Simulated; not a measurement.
## SiC (Moissanite 3C, F-43m): energy less the reference against volume, fitted and tested on a withheld row

System: SiC (Moissanite 3C, F-43m), 1 C and 1 Si in the cell. From the study “Phonons of SiC (Moissanite 3C, F-43m) against volume”.

Method: DFT LDA, scalar-relativistic, plane waves, PAW; PAW set soft_1. Settings shared by all rows: cutoff 420 eV. The PAW files were made for PBE; the program adapts parts of them to the functional of the run, but their partial waves stay those of PBE, an approximation that was not tested in this session. Only the zone centre was solved, so an instability at another wavevector cannot show here.

Each row is one cell with its response, relaxed at fixed volume as far as symmetry leaves anything free; energies are extrapolated to zero smearing, and E0 is that at rest; shape and atoms are relaxed in each cell where symmetry leaves them free.

Results; the value marked ? is withheld:

```csv
volume (Å³/atom),energy less the reference (meV/atom)
9.1272,86.21
9.33,53.27
9.5328,28.97
9.7356,12.44
9.9385,3.02
10.04,?
10.141,0.00
10.344,2.83
10.547,10.93
10.75,23.82
```

**Question.** Fit the rows given and predict the energy less the reference at volume = 10.04 Å³/atom.

**Law.** Energy against volume follows the Birch–Murnaghan form, which is a polynomial in the Eulerian strain: third order, a cubic in t = (V/10.04)^(−2/3) − 1. In symbols, E = c0 + c1 t + c2 t² + c3 t³, with energy less the reference in meV/atom.

**Fit.** Least squares on 9 rows gives c0 = 0.7512, c1 = 221.353, c2 = 16556.3 and c3 = -1154.65.

```csv
volume (Å³/atom),t,computed,fit,computed − fit
9.1272,0.065608,86.21,86.213,-0.003
9.33,0.05011,53.27,53.271,-0.001
9.5328,0.035163,28.97,28.956,0.014
9.7356,0.020737,12.44,12.451,-0.011
9.9385,0.006797,3.02,3.020,0.000
10.141,-0.0066508,0.00,0.012,-0.012
10.344,-0.01969,2.83,2.820,0.010
10.547,-0.032309,10.93,10.921,0.009
10.75,-0.04453,23.82,23.827,-0.007
```

The slope vanishes at t = -0.00668, so the minimum lies at V = 10.04 × (1 + t)^(−3/2) = 10.14 Å³/atom. There B = V d²E/dV² = (4/9)(1 + t)² (d²E/dt²) / V = 230 GPa.

**Prediction.** At volume = 10.04 Å³/atom, t = 0, so the law predicts 0.751 meV/atom. The computed value is 0.75 meV/atom, within one unit of its last digit of the prediction. The row lies between fitted rows, so this is an interpolation. The miss is of the size of the rounding of the printed values.

Measured cost of this study's runs, whether or not they are used above (LDA, SiC, 2 atoms, cutoff 420 eV), all on 4 threads of Arm Neoverse V1, shared host:

| run | k-mesh | runs | wall time |
| --- | --- | --- | --- |
| cell relaxation | 10×10×10 | 1 | 2 s |
| cell relaxation | 12×12×12 | 1 | 2.1 s |
| DFPT phonons and Raman tensors | 12×12×12 | 1 | 29 s |
| SCF | 12×12×12 | 9 | 0.59 to 0.64 s each |
| DFPT phonons | 12×12×12 | 9 | 9.4 to 11 s each |

[Logs are printed without paths, hosts, clocks, repeated set-up lines and the standing remarks that a program may print on its own settings, such as how far it seeks lower states.]

[Hosts, paths, dates, database ids (printed as entryN), source tags and the programs' standing remarks are cut or masked in the printed files.]
